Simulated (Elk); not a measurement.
## Second-order optical response of CdSe (Cadmoselite)

Aim: the second-order susceptibility of CdSe (Cadmoselite), which has no centre of inversion. The cell comes from an older database entry, whose edges can differ from later determinations, mostly by under a per cent.

Calculated with Elk 11.2.3 (patched build); DFT, PBE, all-electron APW+lo, Dirac cores, scalar-relativistic bands, independent-particle optical response without local fields.

The database entry behind the starting cell differs from later determinations by our own check (inner coordinate of an old entry), so it need not match the best structure at ambient conditions.

### 1. Starting point

It takes space group P6_3mc (No. 186, hexagonal). Conventional cell: a = 4.300 Å, b = 4.300 Å, c = 7.020 Å, α = 90.00°, β = 90.00°, γ = 120.00°. Nearest to Cd lie 4 Se at 2.61 to 2.70 Å. Se has 4 Cd at 2.61 to 2.70 Å nearest. Farther neighbours and most contacts between anions are not listed.

### 2. Ground state

The self-consistent density comes first; it also tells whether there is a gap, which decides the occupations and the need for a Drude term.

This step: DFT, PBE, all-electron APW+lo, Dirac cores, scalar-relativistic bands, ground state (Elk 11.2.3 (patched build)).

File elk.in:

```
tasks
  0
  120

xctype
  20

nempty
  14

lorbcnd
  .true.

rgkmax
  7.0

swidth
  0.0018375

maxscl
  100

epsengy
  1e-05

sppath
  './'

avec
  8.125822335920 0.000000000000 0.000000000000
  -4.062911167960 7.037168569546 0.000000000000
  0.000000000000 0.000000000000 13.265877394873

atoms
  2
  'Cd.in'
  2
  0.666666666667 0.333333333333 0.500000000000   0.000 0.000 0.000
  0.333333333333 0.666666666667 0.000000000000   0.000 0.000 0.000
  'Se.in'
  2
  0.666666666667 0.333333333333 0.885000000000   0.000 0.000 0.000
  0.333333333333 0.666666666667 0.385000000000   0.000 0.000 0.000

ngridk
  9 9 5
```

Command:

```console
$ OMP_NUM_THREADS=4 elk
```

Numbers of over 12 decimals in the logs are rounded to 6 here.

What it wrote:

```text
┌─────────────────────────┐
│ Elk code version 11.2.3 │
└─────────────────────────┘

All units are atomic (Hartree, Bohr, etc.)

┌─────────────────────────────────────────────────┐
│ Ground-state run starting from atomic densities │
└─────────────────────────────────────────────────┘

Lattice vectors :
   8.125822336       0.000000000       0.000000000
  -4.062911168       7.037168570       0.000000000
   0.000000000       0.000000000       13.26587739

Reciprocal lattice vectors :
  0.7732368550      0.4464285064      -0.000000000
[...]
muffin-tins (core leakage)
  species : 1 (Cd)
[...]
species : 2 (Se)
   atom 1                    :    32.37469322     (  0.8421362048E-04)
   atom 2                    :    32.37469322     (  0.8421362048E-04)
 total in muffin-tins        :    157.7993436
 total calculated charge     :    163.9986938
 total charge                :    164.0000000
 error                       :   0.1306228244E-02

┌──────────────────────────────┐
│ Self-consistent loop stopped │
└──────────────────────────────┘

Warning : core states of species 1 leak from the muffin-tin :   0.3371663610E-03

Wrote STATE.OUT
[key lines of the parts left out:]
total energy                :     -16052.584936182
```

Run time: 83 s. Hardware: 4 threads of Arm Neoverse V2, shared host; peak memory 0.25 GiB.

This step gave:

```
total energy           : -16053 Ha
Fermi energy           : 3.113 eV
DOS at the Fermi level : 5.01e-4 states/eV/cell
gap on the k-mesh      : 0.6877 eV
direct gap on the mesh : 0.6877 eV
```

There is a gap, 0.69 eV on this mesh (points off the mesh can give less).

### 3. Independent particles

The spectrum is a sum over vertical transitions between filled and empty bands at the fixed density, so many empty bands are needed.

This step: DFT, PBE, all-electron APW+lo, Dirac cores, scalar-relativistic bands, independent-particle optical response without local fields (Elk 11.2.3 (patched build)).

elk.in, as its differences from that of step 2:

```diff
@@ -1,4 +1,7 @@
 tasks
-  0
-  120
+  121
+
+optcomp
+  1 1
+  3 3
 
@@ -17,9 +20,7 @@
 swidth
-  0.0018375
+  0.0036749
 
-maxscl
-  100
-
-epsengy
-  1e-05
+wplot
+  400 100 0
+  0.0 0.80849
```

Command:

```console
$ OMP_NUM_THREADS=4 elk
```

What it wrote:

```text
┌─────────────────────────────────┐
│ Elk code version 11.2.3 started │
└─────────────────────────────────┘

Info(readinput): the functional depends on the density's gradient
 muffin-tin radial points multiplied by    2.00000
 (not where nrmtscf is given)

┌────────────────────┐
│ Current task : 121 │
└────────────────────┘
Info(checkmt): changed muffin-tin radius of species 1 (Cd) from   2.6000 to   2.5393
Info(checkmt): changed muffin-tin radius of species 2 (Se) from   2.4000 to   2.3440

Info(findsymcrys): atomic basis shift (lattice) :
  0.3333333333      0.6666666667      0.5000000000
See GEOMETRY.OUT for new atomic positions

Info(dielectric):
 dielectric tensor written to EPSILON_ij.OUT
 optical conductivity written to SIGMA_ij.OUT
 for components
  i = 1, j = 1
  i = 3, j = 3

┌──────────────────┐
│ Elk code stopped │
└──────────────────┘
```

It took 5 s on 4 threads; peak memory 0.05 GiB; 20 s of CPU time.

Read-outs, printed or worked out from the files:

```
electronic dielectric constant ε∞, mean over x, y and z (by symmetry where fewer were run) : 9.041
```

The Im ε has structure finer than the step of the table below, so its rows give means over 0.5 eV, whole bins alone (the curve runs from 0 to 21.9 eV). Peaks (eV: height): E ∥ x 0.72: 5.68, 1.60: 4.03, 3.03: 5.37, 3.85: 7.96, 4.51: 10.4, 5.06: 7.84, 6.22: 9.70; E ∥ z 0.72: 6.16, 1.60: 5.35, 3.63: 10.0, 4.13: 13.2, 5.06: 6.36, 6.22: 9.96, 7.59: 6.76.

Sum at mesh points, not converged in k; values under the direct gap are tails of Lorentzian lines. Table of Im ε by photon energy; means over each step:

| photon energy (eV) | E ∥ x | E ∥ z |
| --- | --- | --- |
| 0.5 | 2.27 | 2.28 |
| 1.0 | 1.25 | 1.39 |
| 1.5 | 2.12 | 2.58 |
| 2.0 | 1.95 | 1.37 |
| 2.5 | 2.47 | 2.54 |
| 3.0 | 4.36 | 3.64 |
| 3.5 | 5.51 | 5.32 |
| 4.0 | 6.69 | 9.32 |
| 4.5 | 8.73 | 9.07 |
| 5.0 | 6.90 | 5.25 |
| 5.5 | 5.81 | 4.66 |
| 6.0 | 8.50 | 8.23 |
| 6.5 | 7.50 | 8.37 |
| 7.0 | 6.57 | 5.01 |
| 7.5 | 6.07 | 6.12 |
| 8.0 | 3.75 | 3.60 |
| 8.5 | 2.85 | 2.88 |
| 9.0 | 2.32 | 2.38 |
| 9.5 | 1.85 | 2.10 |
| 10.0 | 1.49 | 1.65 |
| 10.5 | 1.49 | 1.26 |
| 11.0 | 1.45 | 1.34 |
| 11.5 | 1.09 | 1.06 |
| 12.0 | 0.813 | 0.912 |
| 12.5 | 0.815 | 0.876 |
| 13.0 | 0.870 | 0.826 |
| 13.5 | 0.792 | 0.794 |
| 14.0 | 0.887 | 0.998 |
| 14.5 | 0.700 | 0.774 |
| 15.0 | 0.681 | 0.643 |
| 15.5 | 0.681 | 0.720 |
| 16.0 | 0.544 | 0.549 |
| 16.5 | 0.462 | 0.437 |
| 17.0 | 0.509 | 0.494 |
| 17.5 | 0.529 | 0.459 |
| 18.0 | 0.413 | 0.382 |
| 18.5 | 0.388 | 0.402 |
| 19.0 | 0.461 | 0.456 |
| 19.5 | 0.433 | 0.466 |
| 20.0 | 0.421 | 0.473 |
| 20.5 | 0.431 | 0.491 |
| 21.0 | 0.429 | 0.482 |
| 21.5 | 0.381 | 0.413 |

### 4. Second-harmonic generation

χ(2) couples two photons to one and vanishes in a crystal with a centre of inversion.

This step: DFT, PBE, all-electron APW+lo, Dirac cores, scalar-relativistic bands, independent-particle second-harmonic generation (Elk 11.2.3 (patched build)).

elk.in, as its differences from that of step 3:

```diff
@@ -1,7 +1,8 @@
 tasks
-  121
+  125
 
 optcomp
-  1 1
-  3 3
+  1 1 3
+  3 1 1
+  3 3 3
 
@@ -20,7 +21,7 @@
 swidth
-  0.0036749
+  0.0018375
 
 wplot
-  400 100 0
-  0.0 0.80849
+  240 100 0
+  0.0 0.2205
```

Command:

```console
$ OMP_NUM_THREADS=4 elk
```

What it wrote:

```text
┌─────────────────────────────────┐
│ Elk code version 11.2.3 started │
└─────────────────────────────────┘

Info(readinput): the functional depends on the density's gradient
 muffin-tin radial points multiplied by    2.00000
 (not where nrmtscf is given)

Info(elk): several copies of Elk may be running in this path
(this could be intentional, or result from a previous crash,
 or arise from an incorrect MPI compilation)

┌────────────────────┐
│ Current task : 125 │
└────────────────────┘
Info(checkmt): changed muffin-tin radius of species 1 (Cd) from   2.6000 to   2.5393
[...]
0.3333333333      0.6666666667      0.5000000000
See GEOMETRY.OUT for new atomic positions

Info(nonlinopt):
 Following the convention in Phys. Rev. B 48, 11705 (1993) and
 Phys. Rev. B 53, 10751 (1996), the second-order response
 functions χ_II(-2ω;ω,ω), η_II(-2ω;ω,ω) and i/2ω σ_II(-2ω;ω,ω)
 were written to the files CHI_II_2WWW_abc.OUT,
 ETA_II_2WWW_abc.OUT and SIGMA_II_2WWW_abc.OUT, respectively

 The total second-order response function χ(-2ω;ω,ω) was
 written to the file CHI_2WWW_abc.OUT

 This was done for Cartesian components :
  a = 1, b = 1, c = 3
  a = 3, b = 1, c = 1
  a = 3, b = 3, c = 3

┌──────────────────┐
│ Elk code stopped │
└──────────────────┘
```

Elapsed: 9.6 s, on 4 threads; peak memory 0.05 GiB; 38 s of CPU time.

Numbers from this step:

- largest chi(2) component at low energy: 216.7 pm/V
- largest chi(2) at a resonance: 967.3 pm/V

Sum at mesh points, not converged in k. Table of |χ(2)(−2ω;ω,ω)| by pump photon energy:

| pump photon energy (eV) | xxz (pm/V) | zxx (pm/V) | zzz (pm/V) |
| --- | --- | --- | --- |
| 0.2 | 180 | 314 | 113 |
| 0.4 | 238 | 587 | 109 |
| 0.6 | 98.4 | 257 | 159 |
| 0.8 | 249 | 289 | 429 |
| 1.0 | 48.9 | 147 | 36.1 |
| 1.2 | 73.3 | 234 | 219 |
| 1.4 | 111 | 41.3 | 196 |
| 1.6 | 66.3 | 68.0 | 137 |
| 1.8 | 109 | 73.5 | 347 |
| 2.0 | 61.1 | 198 | 389 |
| 2.2 | 89.4 | 37.9 | 312 |
| 2.4 | 94.1 | 61.7 | 222 |
| 2.6 | 92.0 | 111 | 394 |
| 2.8 | 71.8 | 43.0 | 449 |
| 3.0 | 232 | 113 | 275 |
| 3.2 | 116 | 102 | 256 |
| 3.4 | 158 | 108 | 291 |
| 3.6 | 306 | 189 | 955 |
| 3.8 | 103 | 398 | 278 |
| 4.0 | 147 | 101 | 554 |
| 4.2 | 266 | 41.7 | 282 |
| 4.4 | 113 | 113 | 272 |
| 4.6 | 192 | 51.5 | 314 |
| 4.8 | 73.1 | 95.8 | 255 |
| 5.0 | 142 | 14.5 | 188 |
| 5.2 | 26.3 | 18.2 | 40.6 |
| 5.4 | 32.2 | 4.97 | 16.9 |
| 5.6 | 32.2 | 16.7 | 60.9 |
| 5.8 | 16.6 | 99.2 | 62.6 |

### 5. Results

```
electronic dielectric constant ε∞, mean over x, y and z (by symmetry where fewer were run) (independent particles) : 9.04
largest chi(2) component at low energy (second-harmonic generation, zxx)                                           : 217 pm/V
```

**Reading.** The largest component at low energy is 217 pm/V; the highest resonance of the components run reaches 967 pm/V on the program's fine grid, a height that hangs on mesh and broadening. Excitons and phonon-assisted transitions are missing, and so are local fields; PBE gaps are as a rule too small, which pulls the onset down and ε∞ up. In the base run the sum runs over mesh points 0.19 Å⁻¹ apart with no interpolation, so peaks are partly noise of the mesh; over so small a direct gap single mesh points weigh heavily, so ε∞, n and their changes from run to run can be far off. These are independent-particle sums without local fields or excitons, and a gap that is too small makes χ(2) too large. Far below the gap xxz and zxx should agree (Kleinman symmetry); they don't here, so these values are doubtful. Besides steps told in other documents, this task had 3 steps that ran out of time; those not told in a step above aren't shown.

[Machine, clock and banner lines and Python warnings are left out of the logs.]

[Logs are printed without paths, hosts, clocks, repeated set-up lines and the standing remarks that a program may print on its own settings, such as how far it seeks lower states.]

[Hosts, paths, dates, database ids (printed as entryN), source tags and the programs' standing remarks are cut or masked in the printed files.]
